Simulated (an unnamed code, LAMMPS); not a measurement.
# Glassy 48SiO2-28B2O3-12MgO-12K2O (mol %) (172 atoms): a short ab initio trajectory

How do the atoms of glassy 48SiO2-28B2O3-12MgO-12K2O (mol %) (172 atoms) move, and what local order do they keep?

Calculated with the unnamed code; Kohn-Sham DFT, LDA, PAW (set soft_2), plane waves.

This is a report of a sequence of runs, with most program output left out.

## (1) The structure

The cell holds 172 atoms: 24 Si, 28 B, 6 Mg, 12 K and 102 O. Cell: a = 13.170 Å, b = 13.170 Å, c = 13.170 Å, α = 90.0°, β = 90.0°, γ = 90.0°. 172 atoms (24 Si, 28 B, 6 Mg, 12 K, 102 O) placed at random at 2.25 g/cm³, melted at 3000 K for 20 ps at fixed volume with the Buckingham and Coulomb pair potential of Guillot and Sator (Geochim. Cosmochim. Acta 71, 1249 (2007)) with the boron terms of Wang et al. (J. Non-Cryst. Solids 498, 294 (2018)). Quenched from 3000 K to 300 K at 20 K/ps and fixed volume, held 10 ps at zero pressure, then minimised at fixed cell.

What the set-up can't give: The quench rate of 20 K/ps far exceeds what a furnace or splat quench reaches, so expect more defects and frozen-in strain than in a real sample. The network of bonds at the start is that of the classical potential that made the cell, and needn't be the one that DFT or experiment would give. Sampling is at Γ alone, for a cell whose shortest periodic width is 13 Å.

## (2) The classical run that made the cell

A classical potential makes the cell.

This step: classical MD, Buckingham and Coulomb pair potential of Guillot and Sator (Geochim. Cosmochim. Acta 71, 1249 (2007)) with the boron terms of Wang et al. (J. Non-Cryst. Solids 498, 294 (2018)) (LAMMPS 22 Jul 2025 - Update 4).

Contents of in.lmp:

```
# melt-quench of Si24B28Mg6K12O102
units metal
atom_style charge
boundary p p p
region box block 0 13.3536 0 13.3536 0 13.3536
create_box 5 box
mass 1 28.0850   # Si
mass 2 10.8100   # B
mass 3 24.3050   # Mg
mass 4 39.0983   # K
mass 5 15.9990   # O
create_atoms 1 random 24 355871 NULL overlap 1.5 maxtry 2000
create_atoms 2 random 28 355878 NULL overlap 1.5 maxtry 2000
create_atoms 3 random 6 355885 NULL overlap 1.5 maxtry 2000
create_atoms 4 random 12 355892 NULL overlap 1.5 maxtry 2000
create_atoms 5 random 102 355899 NULL overlap 1.5 maxtry 2000
pair_style buck/coul/long 9.0
pair_coeff * * 0.0 1.0 0.0
pair_coeff 1 5 50306.10 0.161 46.2978   # Si-O
pair_coeff 2 5 206941.81 0.124 35.0018   # B-O
pair_coeff 3 5 32652.64 0.178 27.281   # Mg-O
pair_coeff 4 5 2284.77 0.29 0   # K-O
pair_coeff 5 5 9022.79 0.265 85.0921   # O-O
pair_coeff 2 2 484.40 0.35 0.0   # B-B
pair_coeff 1 2 337.70 0.29 0.0   # Si-B
set type 1 charge 1.89
set type 2 charge 1.4175
set type 3 charge 0.945
set type 4 charge 0.4725
set type 5 charge -0.945
kspace_style pppm 1.0e-4
neigh_modify delay 0 every 1 check yes
thermo_style custom step time temp pe press density
thermo_modify norm yes
# [... 20 lines left out ...]
thermo 3333
fix md all npt temp 300 300 0.1 iso 0 0 1
run 10000 post no
unfix md
thermo 100
min_style cg
minimize 0 1e-3 2000 20000
write_dump all custom glass.dump id type xs ys zs modify sort id
```

Started as:

```
> lmp -in in.lmp -log none -nocite
```

## (3) Single point at the start

The forces at the start show how far the geometry lies from a minimum of this functional.

Contents of input.yaml:

```yaml
crystal:
  lattice:
    - [13.16965, 0.0, 0.0]
    - [0.0, 13.16965, 0.0]
    - [0.0, 0.0, 13.16965]
  atoms:
    - { symbol: Si, position: [0.69093, 0.21618, 0.14898] }
    - { symbol: Si, position: [0.15752, 0.19889, 0.97083] }
    - { symbol: Si, position: [0.76274, 0.81361, 0.81716] }
    - { symbol: Si, position: [0.66291, 0.94078, 0.39783] }
    - { symbol: Si, position: [0.5151, 0.23424, 0.49393] }
    - { symbol: Si, position: [0.91401, 0.70995, 0.95812] }
    - { symbol: Si, position: [0.91016, 0.18031, 0.21161] }
    - { symbol: Si, position: [0.83852, 0.75109, 0.59713] }
    - { symbol: Si, position: [0.05856, 0.04083, 0.70022] }
    - { symbol: Si, position: [0.22057, 0.78242, 0.87678] }
    - { symbol: Si, position: [0.4568, 0.96219, 0.87803] }
    - { symbol: Si, position: [0.0781, 0.58832, 0.82998] }
    - { symbol: Si, position: [0.20535, 0.26913, 0.34669] }
    - { symbol: Si, position: [0.63856, 0.71304, 0.45887] }
    - { symbol: Si, position: [0.51325, 0.77157, 0.18497] }
    - { symbol: Si, position: [0.22188, 0.40044, 0.70331] }
    - { symbol: Si, position: [0.60813, 0.05268, 0.58965] }
    - { symbol: Si, position: [0.383, 0.37272, 0.21115] }
    - { symbol: Si, position: [0.98972, 0.0455, 0.9298] }
    - { symbol: Si, position: [0.67997, 0.87329, 0.05845] }
    - { symbol: Si, position: [0.51715, 0.29778, 0.85197] }
    - { symbol: Si, position: [0.27315, 0.99318, 0.24209] }
    - { symbol: Si, position: [0.3699, 0.83127, 0.37428] }
    - { symbol: Si, position: [0.8333, 0.72775, 0.15972] }
    - { symbol: B, position: [0.97243, 0.82551, 0.29868] }
    - { symbol: B, position: [0.51008, 0.42067, 0.38413] }
    - { symbol: B, position: [0.77004, 0.01622, 0.93133] }
    - { symbol: B, position: [0.64396, 0.42746, 0.17466] }
    - { symbol: B, position: [0.06063, 0.86219, 0.01662] }
    - { symbol: B, position: [0.87182, 0.99816, 0.34335] }
    - { symbol: B, position: [0.3146, 0.11936, 0.82239] }
    - { symbol: B, position: [0.12376, 0.13339, 0.1805] }
    [... 134 atom lines left out ...]
    - { symbol: O, position: [0.53391, 0.68034, 0.88811] }
    - { symbol: O, position: [0.17894, 0.00651, 0.6921] }
    - { symbol: O, position: [0.4875, 0.51457, 0.42824] }
    - { symbol: O, position: [0.26778, 0.46019, 0.98509] }
    - { symbol: O, position: [0.3214, 0.08161, 0.31592] }
    - { symbol: O, position: [0.11677, 0.48498, 0.88443] }
kpoints:
  mp_grid: { grid: [1, 1, 1] }
hamiltonian:
  xc: lda
scf:
  occupations: { method: gaussian, width: 0.025 }
output:
  forces: true
```

Started as:

```
> dft run input.yaml --threads 4 --pin off --max-ram 8192MiB --backend cpu --events-out ev --progress --plain --runs-dir out
```

Elapsed: 42 s, on 4 threads of Arm Neoverse V2, shared host; peak memory 3.5 GiB.

Read from the output:

```
free energy            : -104966.1041 eV
free energy per atom   : -610.2680 eV/atom
SCF cycles             : 12
r.m.s. force component : 0.8727 eV/Å
longest force          : 3.612 eV/Å
Fermi energy           : 4.889 eV
```

The r.m.s. force component of 0.87 eV/Å sets the starting point.

Length of the force by element:

| element | coordination | atoms | mean length of the force (eV/Å) | spread | least | most |
| --- | --- | --- | --- | --- | --- | --- |
| B | all | 28 | 1.98 | 0.744 | 0.369 | 3.61 |
| K | all | 12 | 1.01 | 0.355 | 0.372 | 1.60 |
| Mg | all | 6 | 0.940 | 0.220 | 0.648 | 1.17 |
| O | all | 102 | 1.04 | 0.548 | 0.158 | 3.14 |
| Si | all | 24 | 1.96 | 0.792 | 0.696 | 3.61 |

## (4) Dynamics started at 300 K

A Nosé–Hoover thermostat steers the temperature while disturbing the dynamics little. The time step is 1.0 fs.

Edit input.yaml of step 3 so:

```diff
@@ -15 +15,8 @@
   forces: true
+md:
+  timestep: 1.0
+  n_steps: 70
+  ensemble: nvt_nose_hoover
+  temperature: 300
+  initial_velocities: maxwell_boltzmann
+  seed: 4351
```

The job ended after 28 min (4 threads; peak memory 3.8 GiB).

The program notes that it switched symmetry off.

The trajectory, sampled:

| time (fs) | T (K) | potential (meV/atom) | conserved (meV/atom) |
| --- | --- | --- | --- |
| 0.0 | 300 | 0.0 | 0.00 |
| 5.0 | 311 | -1.5 | -0.03 |
| 9.0 | 313 | -1.6 | -0.02 |
| 14.0 | 313 | -1.8 | -0.02 |
| 19.0 | 322 | -2.9 | -0.02 |
| 23.0 | 329 | -3.8 | 0.00 |
| 28.0 | 373 | -9.5 | -0.02 |
| 33.0 | 420 | -15.7 | -0.02 |
| 37.0 | 452 | -20.1 | -0.04 |
| 42.0 | 456 | -20.9 | -0.03 |
| 47.0 | 437 | -19.1 | 0.00 |
| 51.0 | 461 | -22.6 | -0.02 |
| 56.0 | 490 | -27.3 | -0.04 |
| 61.0 | 496 | -29.0 | -0.03 |
| 65.0 | 500 | -30.5 | -0.04 |
| 70.0 | 486 | -30.0 | -0.02 |

Mean square displacement from the first frame to the last: Si 0.034 Å², B 0.076 Å², Mg 0.054 Å², K 0.32 Å², O 0.083 Å².

Mean square displacement against time lag:

| time lag (fs) | B (Å²) | K (Å²) | Mg (Å²) | O (Å²) | Si (Å²) |
| --- | --- | --- | --- | --- | --- |
| 1.0 | 8.9e-5 | 7.9e-5 | 3.6e-5 | 5.2e-5 | 2.7e-5 |
| 2.0 | 3.5e-4 | 3.2e-4 | 1.4e-4 | 2.1e-4 | 1.1e-4 |
| 3.0 | 7.9e-4 | 7.1e-4 | 3.2e-4 | 4.7e-4 | 2.4e-4 |
| 5.0 | 0.00212 | 0.00197 | 8.9e-4 | 0.00128 | 6.7e-4 |
| 6.0 | 0.00298 | 0.00284 | 0.00127 | 0.00182 | 9.5e-4 |
| 8.0 | 0.00497 | 0.00506 | 0.00223 | 0.00315 | 0.00164 |
| 9.0 | 0.00607 | 0.00640 | 0.00280 | 0.00392 | 0.00204 |
| 10.0 | 0.00718 | 0.00791 | 0.00342 | 0.00475 | 0.00247 |
| 12.0 | 0.00942 | 0.0114 | 0.00483 | 0.00658 | 0.00341 |
| 13.0 | 0.0105 | 0.0134 | 0.00561 | 0.00756 | 0.00391 |
| 15.0 | 0.0125 | 0.0178 | 0.00729 | 0.00963 | 0.00494 |
| 16.0 | 0.0134 | 0.0202 | 0.00819 | 0.0107 | 0.00547 |
| 18.0 | 0.0150 | 0.0255 | 0.0101 | 0.0129 | 0.00653 |
| 19.0 | 0.0157 | 0.0284 | 0.0111 | 0.0141 | 0.00707 |
| 20.0 | 0.0163 | 0.0315 | 0.0121 | 0.0152 | 0.00760 |
| 22.0 | 0.0174 | 0.0380 | 0.0143 | 0.0176 | 0.00867 |
| 23.0 | 0.0179 | 0.0415 | 0.0154 | 0.0188 | 0.00920 |
| 25.0 | 0.0188 | 0.0489 | 0.0177 | 0.0213 | 0.0103 |
| 26.0 | 0.0193 | 0.0528 | 0.0189 | 0.0225 | 0.0108 |
| 27.0 | 0.0198 | 0.0568 | 0.0201 | 0.0238 | 0.0113 |
| 29.0 | 0.0208 | 0.0653 | 0.0225 | 0.0264 | 0.0124 |
| 30.0 | 0.0213 | 0.0698 | 0.0237 | 0.0278 | 0.0129 |
| 32.0 | 0.0225 | 0.0790 | 0.0261 | 0.0305 | 0.0140 |
| 33.0 | 0.0232 | 0.0838 | 0.0274 | 0.0319 | 0.0145 |
| 35.0 | 0.0245 | 0.0938 | 0.0298 | 0.0348 | 0.0156 |

Over the second half of 70 fs the temperature averages 471 K, rising from about 454 to 495 K (means over the first and last quarter of that half). The conserved energy stays within 0.045 meV/atom, peak to peak. From first frame to last K has the largest mean square displacement, 0.32 Å² at the end; the farthest move is 0.88 Å. The mean temperature of 471 K lies well off the 300 K of the input, so the thermostat hasn't yet brought the run to equilibrium. The run spans 0.07 ps, too short for its means to be equilibrium values.

## (5) Local order late in the run

The g(r) is a mean over the second half.

Density 2.34 g/cm³, 13.28 Å³ an atom.

Mean of 13 frames. g(r), total and by pair (bins of 0.2 Å):

| r (Å) | total | O-O | O-B | O-Si | O-K | O-Mg | B-B |
| --- | --- | --- | --- | --- | --- | --- | --- |
| 1.20 | 0.06 | 0.00 | 0.33 | 0.00 | 0.00 | 0.00 | 0.00 |
| 1.40 | 2.43 | 0.00 | 12.60 | 0.00 | 0.00 | 0.00 | 0.00 |
| 1.60 | 2.51 | 0.00 | 2.18 | 12.62 | 0.00 | 0.00 | 0.00 |
| 1.80 | 0.18 | 0.00 | 0.04 | 0.76 | 0.00 | 1.13 | 0.00 |
| 2.00 | 0.23 | 0.00 | 0.03 | 0.00 | 0.00 | 5.32 | 0.00 |
| 2.20 | 0.29 | 0.38 | 0.02 | 0.00 | 0.11 | 3.31 | 0.00 |
| 2.40 | 1.26 | 3.36 | 0.01 | 0.00 | 0.31 | 0.69 | 0.00 |
| 2.60 | 1.07 | 2.42 | 0.01 | 0.01 | 0.66 | 0.42 | 2.60 |
| 2.80 | 0.97 | 1.35 | 0.15 | 0.10 | 1.23 | 0.35 | 2.23 |
| 3.00 | 0.80 | 0.56 | 0.31 | 0.17 | 1.44 | 0.43 | 0.23 |
| 3.20 | 0.88 | 0.72 | 1.06 | 0.70 | 1.39 | 1.04 | 0.23 |
| 3.40 | 1.06 | 0.78 | 1.65 | 1.15 | 1.23 | 0.92 | 0.58 |
| 3.60 | 1.09 | 0.66 | 1.47 | 1.77 | 0.95 | 1.67 | 0.27 |
| 3.80 | 1.26 | 0.72 | 2.05 | 2.11 | 0.70 | 1.73 | 0.51 |
| 4.00 | 1.19 | 0.77 | 1.67 | 1.73 | 0.89 | 1.74 | 0.64 |
| 4.20 | 1.00 | 0.90 | 0.86 | 1.19 | 0.85 | 1.25 | 1.23 |
| 4.40 | 0.90 | 1.05 | 0.60 | 0.78 | 0.92 | 0.90 | 1.69 |
| 4.60 | 1.09 | 1.48 | 0.79 | 0.79 | 0.97 | 0.43 | 1.50 |
| 4.80 | 1.08 | 1.42 | 0.71 | 0.81 | 0.96 | 0.77 | 1.13 |
| 5.00 | 1.04 | 1.32 | 0.80 | 0.64 | 0.97 | 0.78 | 1.42 |
| 5.20 | 0.93 | 1.04 | 0.82 | 0.83 | 0.88 | 0.84 | 1.03 |
| 5.40 | 0.95 | 0.90 | 1.08 | 0.99 | 0.93 | 0.83 | 1.04 |
| 5.60 | 0.97 | 0.81 | 1.40 | 1.04 | 1.02 | 0.78 | 0.87 |
| 5.80 | 0.94 | 0.80 | 1.14 | 1.14 | 0.90 | 1.27 | 0.90 |
| 6.00 | 1.02 | 0.89 | 1.18 | 1.23 | 0.97 | 1.21 | 0.71 |
| 6.20 | 1.02 | 0.92 | 1.11 | 1.10 | 0.94 | 1.19 | 0.86 |
| 6.40 | 0.97 | 0.91 | 1.06 | 1.03 | 0.98 | 0.84 | 1.08 |

[end of part 1 of 2]

[Logs are printed without paths, hosts, clocks, repeated set-up lines and the standing remarks that a program may print on its own settings, such as how far it seeks lower states.]

[Hosts, paths, dates, database ids (printed as entryN), source tags and the programs' standing remarks are cut or masked in the printed files.]
